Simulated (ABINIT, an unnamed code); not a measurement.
BN (R3m), treated twice.

```xyz
2
Lattice="1.2511 0.7223 3.3729 -1.2511 0.7223 3.3729 0.0000 -1.4447 3.3729" Properties=species:S:1:pos:R:3 pbc="T T T"
B     0.0000    0.0000   10.1155
N     0.0000    0.0000    3.3672
```

The cell and positions are those that the Materials Project relaxed with its own functionals (PBE, PBE+U or r2SCAN), kept fixed. This is not the form that BN usually takes at ambient conditions.

The first (ABINIT, G0W0 on LDA, norm-conserving files, 6×6×6 mesh, 16 bands, screening to 114.3 eV, Godby-Needs plasmon pole) moved the gap on the mesh from 4.13 eV to 5.79 eV.

What gap does the second give (unnamed code, G0W0 on LDA, norm-conserving files, 6×6×6 mesh, 16 bands, screening to 114.29 eV, Godby-Needs plasmon pole)?

5.72 eV, that is −0.07 eV from the first. The unnamed code solves the quasiparticle equation, where the first program linearises it; linearised, the unnamed code gives 5.732 eV. The starting gaps are 4.132 eV and 4.132 eV, so the corrections differ by −0.066 eV. No run here separates the causes.

In the G0W0 run levels were corrected at 3 k points alone, so a gap called «on the mesh» is the least over those, and an edge elsewhere would be missed.

A denser mesh or path gives a starting gap of 4.08 eV: the GW mesh misses a band edge, so its gaps are not the fundamental one.

Measured cost of this study's runs, whether or not they are used above (LDA, BN, 2 atoms), all on 1 thread of Arm Neoverse V1, shared host:

| program | run | k-mesh | cutoff | bands | empty bands | screening cutoff | frequencies | wall time |
| --- | --- | --- | --- | --- | --- | --- | --- | --- |
| unnamed code | G0W0 | 6×6×6 | 979.6 eV | – | 12 | 114.3 eV | plasmon pole | 16 s |

Each time is that of one step. Some steps read the files of earlier runs, which need not all be listed here.

[Paths, hosts, dates, memory and timing lines, banners, echoed tables and standing remarks are left out of the program output.]

[Logs are printed without paths, hosts, clocks, repeated set-up lines and the standing remarks that a program may print on its own settings, such as how far it seeks lower states.]

[Runs of the session that timed out or met a known fault of the program may be left out.]

[Hosts, paths, dates, database ids (printed as entryN), source tags and the programs' standing remarks are cut or masked in the printed files.]

[G0W0 gaps are taken among the corrected bands and points alone; a level outside them can change the order at an edge.]

[Where the unnamed code stands beside ABINIT at settings called matched, ABINIT's density can come from a denser mesh and the files from another edition; pairs whose starting gaps differed by over 0.03 eV were left out, so agreement reads better than it is.]
